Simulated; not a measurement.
# CdIn2S4 (Cadmoindite): the gap up the ladder of methods, part 2 of 2

Aim: the gap of CdIn2S4 (Cadmoindite) at several levels of theory on one structure, with the time that each takes.

Density functionals, hybrids and G0W0, plane waves, PAW. Known limits of the many-body steps: finite bands, screening cutoff and k mesh; no spin-orbit coupling in G0W0; d shells not analysed; screening cutoff under 40 eV in some runs.

So far. Step 8 (G0W0@HSE06, 2×2×2 mesh, 1059 empty bands, screening to …): Over all 3 irreducible mesh points the G0W0 gap is 2.824 eV, from k = (0.000, 0.000, -0.500) to k = Γ. The HSE06 gap of this run on the mesh is 2.547 eV. The two states that bound the G0W0 gap lie that far apart at the start, so the correction of the gap is 2.824 − 2.547 = +0.277 eV. G0W0@HSE06 against G0W0@LDA with 1129 bands: 2.824 − 2.127 = +0.697 eV, with the same mesh, files and cutoffs, and both edges at the same k points.

In doubt: masses and optical values from hybrid runs of this build are listed as unsure (steps 8, 9), which bears on the screening that GW takes from such a start.

## (10) All levels together

Each gap is the least one over the points named; times are wall times on shared hosts, not benchmarks. A G0W0 time includes the run's own self-consistent start. Runs with listed points see these and the mesh alone, so an edge that moves elsewhere is missed. Rows marked * are further runs, not shown as steps, whose inputs differ from the G0W0 step on the same start in the columns given; solver thresholds can differ too.

```
     level   mesh       files, cutoff  bands summed, screening                         points  gap (eV)             valence top  conduction bottom  least direct gap (eV)   time
       LDA  4×4×4  soft_2 PAW, 420 eV                        -                  mesh and path     1.140   (0.300, 0.300, 0.600)                  Γ                  1.242   11 s
   LDA+SOC  4×4×4  soft_2 PAW, 420 eV                        -         mesh and listed points     1.142   (0.300, 0.300, 0.600)                  Γ                  1.231  9.1 s
    r2SCAN  4×4×4  soft_2 PAW, 500 eV                        -         mesh and listed points     2.013   (0.300, 0.300, 0.600)                  Γ                  2.121   11 s
     HSE06  2×2×2  soft_2 PAW, 420 eV                        -         mesh and listed points     2.482   (0.300, 0.300, 0.600)                  Γ                  2.595   35 s
      PBE0  2×2×2  soft_2 PAW, 420 eV                        -         mesh and listed points     3.165   (0.300, 0.300, 0.600)                  Γ                  3.292   32 s
 G0W0@LDA*  2×2×2  soft_2 PAW, 420 eV               244, 39 eV  all 3 irreducible mesh points     2.142  (0.000, 0.000, -0.500)                  Γ                  2.204   11 s
 G0W0@LDA*  2×2×2  soft_2 PAW, 420 eV               562, 78 eV  all 3 irreducible mesh points     2.108  (0.000, 0.000, -0.500)                  Γ                  2.170   13 s
  G0W0@LDA  2×2×2  soft_2 PAW, 420 eV             1129, 130 eV  all 3 irreducible mesh points     2.127  (0.000, 0.000, -0.500)                  Γ                  2.187   35 s
G0W0@HSE06  2×2×2  soft_2 PAW, 420 eV             1129, 130 eV  all 3 irreducible mesh points     2.824  (0.000, 0.000, -0.500)                  Γ                  2.888   87 s
 G0W0@PBE0  2×2×2  soft_2 PAW, 420 eV             1129, 130 eV  all 3 irreducible mesh points     3.023  (0.000, 0.000, -0.500)                  Γ                  3.089   91 s
```

Computed less measured, in eV, for the reports listed at the start; nothing is added to the computed values:

```
                                           row  computed (eV)  2.35 eV (2007)  2.3 eV (2024)
                                      LDA, gap          1.140          −1.210         −1.160
                                  LDA+SOC, gap          1.142          −1.208         −1.158
                                   r2SCAN, gap          2.013          −0.337         −0.287
                                    HSE06, gap          2.482          +0.132         +0.182
                                     PBE0, gap          3.165          +0.815         +0.865
             G0W0@LDA (1129 bands, 2×2×2), gap          2.127          −0.223         −0.173
                               G0W0@HSE06, gap          2.824          +0.474         +0.524
                                G0W0@PBE0, gap          3.023          +0.673         +0.723
G0W0@LDA (1129 bands, 2×2×2), least direct gap          2.187          −0.163         −0.113
                  G0W0@HSE06, least direct gap          2.888          +0.538         +0.588
                   G0W0@PBE0, least direct gap          3.089          +0.739         +0.789
```

## (11) Results

```yaml
lda_over_mesh_and_path: 1.140 eV
lda_soc_over_mesh_and_listed_points: 1.142 eV
r2scan_over_mesh_and_listed_points: 2.013 eV
hse06_over_mesh_and_listed_points: 2.482 eV
pbe0_over_mesh_and_listed_points: 3.165 eV
g0w0_lda_1129_bands_2x2x2_over_all_3_irreducible_mesh_points: 2.127 eV
g0w0_hse06_over_all_3_irreducible_mesh_points: 2.824 eV
g0w0_pbe0_over_all_3_irreducible_mesh_points: 3.023 eV
known_limits: finite bands, screening cutoff and k mesh; no spin-orbit coupling in G0W0; d shells not analysed; screening cutoff under 40 eV in some runs
```

**Reading.** The rows run from 1.140 eV (LDA) to 3.165 eV (PBE0). They differ in mesh, plane-wave cutoff, bands and screening cutoff of G0W0 and the points over which the gap was sought as well as in level, so only pairs that share these are like for like. LDA+SOC against LDA: 1.142 − 1.140 = +0.002 eV, with the same mesh, set of files (read in its fully relativistic form for the spin-orbit run) and cutoff, and both edges at the same k points. The spin-orbit run sees mesh and listed points alone, so its gap is an upper bound: the coupling can move an edge off these points, and the change over the zone, its sign included where it is small, is not known. PBE0 against HSE06: 3.165 − 2.482 = +0.683 eV, with the same mesh, files and cutoff, and both edges at the same k points. G0W0@HSE06 against G0W0@LDA with 1129 bands: 2.824 − 2.127 = +0.697 eV, with the same mesh, files and cutoffs, and both edges at the same k points. G0W0@PBE0 against G0W0@HSE06 with 1129 bands: 3.023 − 2.824 = +0.199 eV, with the same mesh, files and cutoffs, and both edges at the same k points. G0W0@LDA (1129 bands, 2×2×2) moves the gap of its own start on the mesh by 2.127 − 1.173 = +0.954 eV, between the same two levels. Over mesh and path, LDA puts the valence top at k = (0.300, 0.300, 0.600), where no G0W0 correction was computed. The G0W0 gap over the whole zone is therefore not known from this run; at its settings it can only be equal to or under the 2.127 eV found, and no correction is carried over from another point. For the start itself the gap is 1.140 eV over mesh and path and 1.173 eV on the mesh of the G0W0 run, in runs that differ in mesh (4×4×4 and 2×2×2). G0W0@HSE06 moves the gap of its own start on the mesh by 2.824 − 2.547 = +0.277 eV, between the same two levels. Over mesh and listed points, HSE06 puts the valence top at k = (0.300, 0.300, 0.600), where no G0W0 correction was computed. The G0W0 gap over the whole zone is therefore not known from this run; at its settings it can only be equal to or under the 2.824 eV found, and no correction is carried over from another point. For the start itself the gap is 2.482 eV over mesh and listed points and 2.547 eV on the mesh of the G0W0 run. G0W0@PBE0 moves the gap of its own start on the mesh by 3.023 − 3.237 = −0.214 eV, between the same two levels. Over mesh and listed points, PBE0 puts the valence top at k = (0.300, 0.300, 0.600), where no G0W0 correction was computed. The G0W0 gap over the whole zone is therefore not known from this run; at its settings it can only be equal to or under the 3.023 eV found, and no correction is carried over from another point. For the start itself the gap is 3.165 eV over mesh and listed points and 3.237 eV on the mesh of the G0W0 run. What spin-orbit coupling does to the G0W0 levels was not computed, so no sum with the G0W0 gap is formed. Against experiment, G0W0@LDA (1129 bands, 2×2×2) at 2.127 eV lies −0.223 eV from 2.35 eV (2007) and −0.173 eV from 2.3 eV (2024). The differences hold parts that these runs do not separate: finite bands, cutoffs and mesh, points of the zone that were not corrected, the start of G0W0, spin-orbit coupling missing from it, static nuclei, no electron-hole attraction, and what each experiment reads as the gap. How much each gives is not known from the steps shown. For G0W0@LDA: from 244 bands and 39 eV to 1129 bands and 130 eV the gap moves by 2.127 − 2.142 = −0.015 eV (rung by rung 2.142, 2.108, 2.127 eV); bands and screening cutoff rise together, so their parts are not told apart. The gap turns back along the series (2.142, 2.108, 2.127 eV), so no line is drawn and the limit is not known. The other G0W0 rows are shown at one basis each (1129 bands), so their distance from the limit is not known here. For G0W0@PBE0: the program's warnings for this run: coarse exchange mesh. The G0W0 runs are scalar-relativistic. One-shot GW is known to converge slowly in bands for compounds with shallow d shells. The cell holds Cd and In; the filling of the d shell and its place against the gap were not analysed here. No pair of G0W0 runs that differ in the mesh alone is shown (2×2×2 is a supercell whose nearest images lie 15 Å apart), so the error from the mesh is not known here. G0W0@LDA runs of this series with other atomic data on the same mesh, not shown as steps, give 2.127 eV (hard PAW, 710 eV, 1655 bands, screening to 169 eV); where bands and cutoffs differ too, the part of the files is not isolated. A screening cutoff under 40 eV is crude: G0W0@LDA with 244 bands at 39 eV.

Wall times in the study that this comes from, which may hold more runs than are used here (CdIn2S4, 14 atoms), all on 1 × NVIDIA H100 80GB HBM3 (shared by up to 6 runs) with 3 threads of AMD EPYC 7R13 (Zen 3), shared host:

| run | level | k-mesh | cutoff | empty bands | screening cutoff | frequencies | runs | wall time |
| --- | --- | --- | --- | --- | --- | --- | --- | --- |
| SCF and bands | LDA | 4×4×4 | 420 eV | – | – | – | 1 | 11 s |
| G0W0 | LDA | 2×2×2 | 420 eV to 710 eV | 174 to 1569 | 39 eV to 169 eV | contour deformation; plasmon pole | 6 | 11 to 35 s each |
| SCF and bands | HSE06 | 2×2×2 | 420 eV | – | – | – | 1 | 35 s |
| SCF and bands | r2SCAN | 4×4×4 | 500 eV | – | – | – | 1 | 11 s |
| SCF and bands | LDA, spin-orbit | 4×4×4 | 420 eV | – | – | – | 1 | 9.1 s |
| G0W0 | HSE06 | 2×2×2 | 420 eV | 1059 | 130 eV | contour deformation | 1 | 87 s |
| SCF and optical response | LDA | 4×4×4 | 420 eV | – | – | – | 1 | 40 s |
| dielectric response | LDA | 4×4×4 | 420 eV | – | – | – | 1 | 71 s |
| G0W0 (altered settings) | LDA | 2×2×2 | 1387.8 eV | 332 | 100 eV | contour deformation | 1 | 22 s |
| SCF and bands | PBE0 | 2×2×2 | 420 eV | – | – | – | 1 | 32 s |
| G0W0 | PBE0 | 2×2×2 | 420 eV | 1059 | 130 eV | contour deformation | 1 | 91 s |

[Paths, hosts, dates, memory and timing lines, banners, echoed tables and standing remarks are left out of the program output.]

[Logs are printed without paths, hosts, clocks, repeated set-up lines and the standing remarks that a program may print on its own settings, such as how far it seeks lower states.]

[Runs of the session that timed out or met a known fault of the program may be left out.]

[Cells called generated may have been cut or substituted from an entry of the Crystallography Open Database or the Materials Project.]

[Hosts, paths, dates, database ids (printed as entryN), source tags and the programs' standing remarks are cut or masked in the printed files.]

[Where an RPA ε∞ is given, it is that of the G0W0 mesh and is not shown converged in it. Names of k-points follow the symmetry that the program found, which can be lower than the space group named. Band edges on a path are those of the sampled points; other points can move an edge, and change direct to indirect where valleys lie close.]

[Hybrid gaps are those of their k-mesh and are not shown converged in it.]
